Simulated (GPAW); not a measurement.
**Magnetic state of EuCo2Ge2 from several starts**

Wanted: the moments of EuCo2Ge2 and the energy of each order that was tried.

Program: GPAW 26.7.0. Level of theory: PBE with U = 6 eV on Eu f; plane waves with GPAW's PAW setups, scalar-relativistic. Results are calculated unless marked as measured.

## (1) The structure

Symmetry: I4/mmm, No. 139, tetragonal system. Conventional cell: a = 4.040 Å, b = 4.040 Å, c = 10.470 Å, α = 90.00°, β = 90.00°, γ = 90.00°. Nearest to Eu lie 8 Ge at 3.19 Å and 8 Co at 3.31 Å. Nearest to Co lie 4 Ge at 2.35 Å and 4 Co at 2.86 Å and 4 Eu at 3.31 Å. Ge has 4 Co at 2.35 Å and 1 Ge at 2.85 Å and 4 Eu at 3.19 Å nearest. Farther neighbours are not listed.

As a file:

```cif
data_structure
_symmetry_space_group_name_H-M 'I4/mmm'
_symmetry_Int_Tables_number 139
_cell_length_a 4.0400
_cell_length_b 4.0400
_cell_length_c 10.4700
_cell_angle_alpha 90.000
_cell_angle_beta 90.000
_cell_angle_gamma 90.000
_cell_volume 170.89
loop_
_atom_site_label
_atom_site_type_symbol
_atom_site_symmetry_multiplicity
_atom_site_Wyckoff_symbol
_atom_site_fract_x
_atom_site_fract_y
_atom_site_fract_z
_atom_site_occupancy
Eu1 Eu 2 a 0.00000 0.00000 0.00000 1
Co1 Co 4 d 0.00000 0.50000 0.25000 1
Ge1 Ge 4 e 0.00000 0.00000 0.36384 1
```

The cell comes from a database of computed structures and need not be the stable phase.

## (2) Start 1: ferro +++

The parallel start comes first: it fits the smallest cell, keeps the most symmetry and shows whether parallel moments form. A Hubbard U of customary size acts on the open shell; it was not fitted to this crystal.

Contents of order1.py:

```python
import json
import numpy as np
from ase import Atoms
from ase.parallel import paropen, parprint
from gpaw import GPAW

atoms = Atoms(['Eu', 'Co', 'Co', 'Ge', 'Ge'],
    cell=[[-2.02, 2.02, 5.235],
         [2.02, -2.02, 5.235],
         [2.02, 2.02, -5.235]],
    scaled_positions=[[0.0, 0.0, 0.0],
         [0.75, 0.25, 0.5],
         [0.25, 0.75, 0.5],
         [0.36384348, 0.36384348, 0.0],
         [0.63615652, 0.63615652, 0.0]],
    pbc=True,
    magmoms=[7.0, 2.0, 2.0, 0.0, 0.0])
atoms.calc = GPAW(mode={'name': 'pw', 'ecut': 700},
    xc='PBE',
    kpts={'size': (10, 10, 10), 'gamma': True},
    occupations={'name': 'fermi-dirac', 'width': 0.05},
    convergence={'density': 1e-05, 'energy': 1e-05},
    maxiter=200,
    setups={'Eu': ':f,6.0'},
    symmetry={'tolerance': 1e-4},
    txt='order1.txt')
e = atoms.get_potential_energy(force_consistent=True)
res = {'free_energy': e, 'energy_sigma0': atoms.get_potential_energy(), 'fermi_energy': atoms.calc.get_fermi_level()}
res['moments'] = atoms.get_magnetic_moments().tolist()
res['total'] = atoms.get_magnetic_moment()
parprint('site moments (muB):', np.round(res['moments'], 3))
parprint(f"total moment: {res['total']:.3f} muB")
parprint(f'free energy: {e:.6f} eV')
atoms.calc.write('order1.gpw')
with paropen('results.json', 'w') as f:
    json.dump(res, f)
```

On the command line:

```bash
$ OMP_NUM_THREADS=1 mpirun -n 4 gpaw python order1.py > order1.log
```

Log:

```text
UserWarning: The angles between your unit-cell vectors are 140.4, 140.4 and 57.2 degrees.  Results may be wrong!  Please Niggli-reduce your unit-cell so that the angles are closer to 90 degrees:

  from ase.build import niggli_reduce
  niggli_reduce(atoms)

UserWarning: The angles between your unit-cell vectors are 140.4, 140.4 and 57.2 degrees.  Results may be wrong!  Please Niggli-reduce your unit-cell so that the angles are closer to 90 degrees:

  from ase.build import niggli_reduce
  niggli_reduce(atoms)

UserWarning: The angles between your unit-cell vectors are 140.4, 140.4 and 57.2 degrees.  Results may be wrong!  Please Niggli-reduce your unit-cell so that the angles are closer to 90 degrees:

  from ase.build import niggli_reduce
  niggli_reduce(atoms)

UserWarning: The angles between your unit-cell vectors are 140.4, 140.4 and 57.2 degrees.  Results may be wrong!  Please Niggli-reduce your unit-cell so that the angles are closer to 90 degrees:

  from ase.build import niggli_reduce
  niggli_reduce(atoms)

site moments (muB): [ 6.747e+00 -8.000e-03 -8.000e-03 -6.000e-03 -6.000e-03]
total moment: 7.067 muB
free energy: -37.660139 eV

--- order1.txt ---
Input parameters:
  mode=PW(ecut=700),
  convergence={'density': 1e-05, 'energy': 1e-05},
  kpts=MonkhorstPack(size=(10, 10, 10), gamma=True),
  maxiter=200,
  occupations=Occupations(name='fermi-dirac', width=0.05),
  setups={'Eu': ':f,6.0'},
  symmetry=Symmetry(tolerance=0.0001),
  xc=XC(name='PBE')

Diagonalizing LCAO Hamiltonian
Converting LCAO to pw mode

       Ge

       GeCo
            Co

       Eu

Atoms  # Å, Bohr magnetons
|   | symbol |         x |         y |        z |    initial magnetic moments |
|---|--------|-----------|-----------|----------|-----------------------------|
| 0 |     Eu |  0.000000 |  0.000000 | 0.000000 | ( 0.0000,  0.0000,  7.0000) |
| 1 |     Co | -0.000000 |  2.020000 | 2.617500 | ( 0.0000,  0.0000,  2.0000) |
| 2 |     Co |  2.020000 |  0.000000 | 2.617500 | ( 0.0000,  0.0000,  2.0000) |
| 3 |     Ge |  0.000000 | -0.000000 | 3.809441 | ( 0.0000,  0.0000,  0.0000) |
| 4 |     Ge |  0.000000 | -0.000000 | 6.660559 | ( 0.0000,  0.0000,  0.0000) |

Unit cell  # Å
| periodic |         x |         y |         z |  lengths |     angles |
|----------|-----------|-----------|-----------|----------|------------|
|      yes | -2.020000 |  2.020000 |  5.235000 | 5.963726 | 140.402860 |
|      yes |  2.020000 | -2.020000 |  5.235000 | 5.963726 | 140.402860 |
|      yes |  2.020000 |  2.020000 | -5.235000 | 5.963726 |  57.242121 |

Number of symmetries: 16

BZ-sampling:
  Number of BZ points: 1000
  Number of IBZ points: 102

  Monkhorst-Pack size: [10, 10, 10]
  Monkhorst-Pack shift: [0.05, 0.05, 0.05]

K-points  # in reciprocal-cell coordinates
|     |                                coordinates |     weight |
|-----|--------------------------------------------|------------|
|   0 | (  0.00000000,   0.00000000,   0.00000000) | 0.00100000 |
|   1 | (  0.10000000,  -0.10000000,   0.00000000) | 0.00400000 |
|   2 | (  0.10000000,  -0.10000000,   0.10000000) | 0.00400000 |
|   3 | (  0.10000000,   0.00000000,   0.00000000) | 0.00800000 |
|   4 | (  0.10000000,   0.10000000,  -0.10000000) | 0.00200000 |
|   5 | (  0.20000000,  -0.20000000,   0.00000000) | 0.00400000 |
|   6 | (  0.20000000,  -0.20000000,   0.10000000) | 0.00800000 |
|   7 | (  0.20000000,  -0.20000000,   0.20000000) | 0.00400000 |
|   8 | (  0.20000000,  -0.10000000,   0.00000000) | 0.01600000 |
|   9 | (  0.20000000,  -0.10000000,   0.10000000) | 0.00800000 |
| ... |                                            |            |
| 101 | (  0.50000000,   0.50000000,   0.50000000) | 0.00100000 |

Plane wave coefficients: 3646
Cutoff: 700.0 eV

Spin-components: 2 (collinear spins)
Bands:           37
Projectors:      30
Spin-degeneracy: 1
Datatype:        complex128

Parallelization:
  kpt:    4
  domain: 1
  band:   1

Density:
  Valence electrons: 43.0
  Components: 2
  Grid points: [40 40 40]
  Charge: 0.0  # |e|

Potential:
  Grid points: [40 40 40]

species:
  Eu:
    name:    Europium
    Z:       63.0
    valence: 17
    core:    46
    charge:  0.0  # [|e|]
    Hubbard: {U: 6.0,  # eV
              l: 3,
              scale: True}
    compensation charges:
      type: gauss
      rc: 0.35  # [Å]
      lmax: 2
    cutoffs:
      filter: 1.17  # [Å]
      core: 1.91  # [Å]
    projectors
    | kind |    occ | energy [eV] | rcut [Å] |
    |------|--------|-------------|----------|
    |   5s |  2.000 |     -44.666 |    1.164 |
    |   6s |  2.000 |      -3.623 |    1.164 |
    |   5p |  6.000 |     -23.775 |    1.164 |
    |   6p |  0.000 |      -1.197 |    1.164 |
    |   5d |  0.000 |      -1.557 |    1.164 |
    |   4f |  7.000 |      -2.712 |    1.164 |
    |    d |        |      25.654 |    1.164 |
    |    f |        |      24.500 |    1.164 |

    Using partial waves for Eu as LCAO basis

  Co:
    name:    Cobalt
    Z:       27.0
    valence: 9
    core:    18
    charge:  0.0  # [|e|]
    compensation charges:
      type: gauss
      rc: 0.32  # [Å]
      lmax: 2
    cutoffs:
      filter: 1.87  # [Å]
      core: 2.55  # [Å]
    projectors
    | kind |    occ | energy [eV] | rcut [Å] |
    |------|--------|-------------|----------|
    |   4s |  2.000 |      -5.469 |    1.005 |
    |   4p |  0.000 |      -1.277 |    1.058 |
    |   3d |  7.000 |      -8.205 |    1.005 |
    |    s |        |      21.742 |    1.005 |
    |    p |        |      25.934 |    1.058 |
    |    d |        |      19.007 |    1.005 |

    Using partial waves for Co as LCAO basis

  Ge:
    name:    Germanium
    Z:       32.0
    valence: 4
    core:    28
    charge:  0.0  # [|e|]
    compensation charges:
      type: gauss
      rc: 0.32  # [Å]
      lmax: 2
    cutoffs:
      filter: 1.77  # [Å]
      core: 3.42  # [Å]
    projectors
    | kind |    occ | energy [eV] | rcut [Å] |
    |------|--------|-------------|----------|
    |   4s |  2.000 |     -11.726 |    1.005 |
    |   4p |  2.000 |      -3.896 |    1.005 |
    |    s |        |      15.485 |    1.005 |
    |    p |        |      23.315 |    1.005 |
    |    d |        |       0.000 |    1.005 |

    Using partial waves for Ge as LCAO basis

Reference energy: -485081.507128  # eV

eigensolver:
  PPCG
  Converge bands: occupied
  niter=2

density mixing:
  MSR1-Mixer
  Pratt-step length: 0.05
  Maximum mixing coefficient: 0.75
  Old densities: 10
  SVD Regularization: 0.005
  Good broyden scale: 1.0
  Trust region scale: 1.0
  Backstep threshold: 4.0
  History deletion threshold: 6.0
  Fourier metric: weight=20.0, sigma=0.015

occupation numbers:
  Fermi-Dirac:
    width: 0.0500  # eV

poisson solver:
  ecut: 5600.0  # eV

xc functional:
  name: PBE with 2 nearest neighbor stencil

convergence criteria:
- Maximum integral of absolute [dens]ity change: 1e-05 electrons / valence electron
- Maximum [total energy] change in last 3 cyles: 1e-05 eV / valence electron
- Maximum integral of absolute [eigenst]ate change: 4e-08 eV^2 / valence electron
maximum number of iterations: 200

SCF iterations
|iter     |      energy | eigst |  dens |  magmom |
|---------|-------------|-------|-------|---------|
|iter:   1|       0s |  -39.791479 | +0.40 |       | +11.0206|
|iter:   2|      24s |  -37.477520 | -0.79 | -0.55 | +10.7531|
|iter:   3|      48s |  -37.384816 | -2.58 | -1.00 | +10.6824|
|iter:   4|      73s |  -39.602759 | -0.82 | -1.03 |  +9.6778|
|iter:   5|      97s |  -37.241295 | -1.24 | -0.58 |  +9.8734|
|iter:   6|     121s |  -37.418753 | -2.04 | -1.29 |  +9.1031|
|iter:   7|     144s |  -37.693448 | -2.00 | -1.43 |  +8.0579|
|iter:   8|     169s |  -37.591010 | -2.23 | -1.28 |  +7.6917|
|iter:   9|     193s |  -37.612775 | -2.57 | -1.61 |  +7.0122|
|iter:  10|     217s |  -37.641103 | -2.72 | -1.66 |  +7.2994|
|iter:  11|     241s |  -37.648471 | -3.06 | -2.07 |  +7.1781|
|iter:  12|     265s |  -37.650312 | -3.33 | -2.29 |  +7.0695|
|iter:  13|     289s |  -37.649769 | -4.09 | -2.41 |  +7.1396|
|iter:  14|     313s |  -37.649729 | -4.13 | -2.52 |  +7.1257|
|iter:  15|     337s |  -37.649009 | -4.13 | -2.66 |  +7.0810|
|iter:  16|     361s |  -37.648798 | -4.92 | -2.91 |  +7.0754|
|iter:  17|     385s |  -37.648779c| -5.02 | -3.13 |  +7.0638|
|iter:  18|     410s |  -37.648794c| -5.74 | -3.61 |  +7.0658|
|iter:  19|     434s |  -37.648794c| -7.13 | -4.15 |  +7.0665|
|iter:  20|     458s |  -37.648794c| -7.57c| -4.52 |  +7.0669|
|iter:  21|     469s |  -37.648794c| -8.31c| -5.07c|  +7.0669|

Converged in 21 steps
Energy contributions relative to reference atoms: (reference = -485081.507128)

Energy contributions:
  Kinetic:          86.911783
  Coulomb:         -72.990760
  Zero:             -0.600125
  External:          0.000000
  Xc:              -50.958348
  Entropy:          -0.022690
  Spinorbit:         0.000000
  ----------------------------
  Free energy:     -37.660139
  Extrapolated:    -37.648794

dipole moment: (-24.261628, -24.261628, 5.296685)  # |e|*Ang

Total magnetic moment: (0.000000, 0.000000, 7.066933)

Local magnetic moments
|        x |        y |         z |
|----------|----------|-----------|
| 0.000000 | 0.000000 |  6.746544 |  # Eu   0
| 0.000000 | 0.000000 | -0.007675 |  # Co   1
| 0.000000 | 0.000000 | -0.007675 |  # Co   2
| 0.000000 | 0.000000 | -0.006228 |  # Ge   3
| 0.000000 | 0.000000 | -0.006228 |  # Ge   4

Fermi level: 9.301
Eigenvalues  # (at kpt = [0.000, 0.000, 0.000])
| band index |      eig [eV] | occ [0-1] |      eig [eV] | occ [0-1] |
|------------|---------------|-----------|---------------|-----------|
|          0 |       -30.381 |     1.000 |       -27.251 |     1.000 |
|        ... |               |           |               |           |
|         15 |         8.145 |     1.000 |         8.573 |     1.000 |
|         16 |         8.230 |     1.000 |         8.813 |     1.000 |
|         17 |         8.239 |     1.000 |         8.813 |     1.000 |
|         18 |         8.293 |     1.000 |         9.098 |     0.983 |
|         19 |         8.293 |     1.000 |        10.204 |     0.000 |
|         20 |         8.490 |     1.000 |        12.096 |     0.000 |
|         21 |         8.575 |     1.000 |        12.096 |     0.000 |
|         22 |         8.628 |     1.000 |        13.626 |     0.000 |
|         23 |         8.728 |     1.000 |        14.245 |     0.000 |
|         24 |         8.728 |     1.000 |        14.440 |     0.000 |
|         25 |         9.085 |     0.987 |        14.598 |     0.000 |
|         26 |         9.624 |     0.002 |        15.865 |     0.000 |
|         27 |        12.191 |     0.000 |        16.625 |     0.000 |
|         28 |        12.191 |     0.000 |        16.625 |     0.000 |
|         29 |        13.682 |     0.000 |        16.899 |     0.000 |
|        ... |               |           |               |           |
|         36 |        17.073 |     0.000 |        19.173 |     0.000 |

No gap
No difference between direct/indirect transitions
```

Wall time 8.6 min (4 MPI ranks of Arm Neoverse V1, shared host); peak memory 1.8 GiB; 34 min of CPU time.

The program warns that the cell vectors are strongly skewed. A reduced cell would be the safer input.

Spin moment in the augmentation sphere by atom:

```
atom  spin moment in the augmentation sphere (μB)
 Eu1                                         6.75
 Co2                                        -0.01
 Co3                                        -0.01
 Ge4                                        -0.01
 Ge5                                        -0.01
```

This step gave:

| Quantity | Value |
| --- | --- |
| magnetization | 7.067 μB |
| final state | ferromagnetic |

The moments seeded on 2 Co atoms fell under 0.15 μB.

After 21 cycles the largest moment stands at 6.75 μB.

[end of part 1 of 2]

[Logs and program files are shortened in this print: banners, set-up blocks, solver, clock and traceback lines can be left out without a mark of their own.]

[Logs are printed without paths, hosts, clocks, repeated set-up lines and the standing remarks that a program may print on its own settings, such as how far it seeks lower states.]

[Hosts, paths, dates, database ids (printed as entryN), source tags and the programs' standing remarks are cut or masked in the printed files.]

[Where a cell is said to come from a database of computed structures, the database is the Materials Project.]
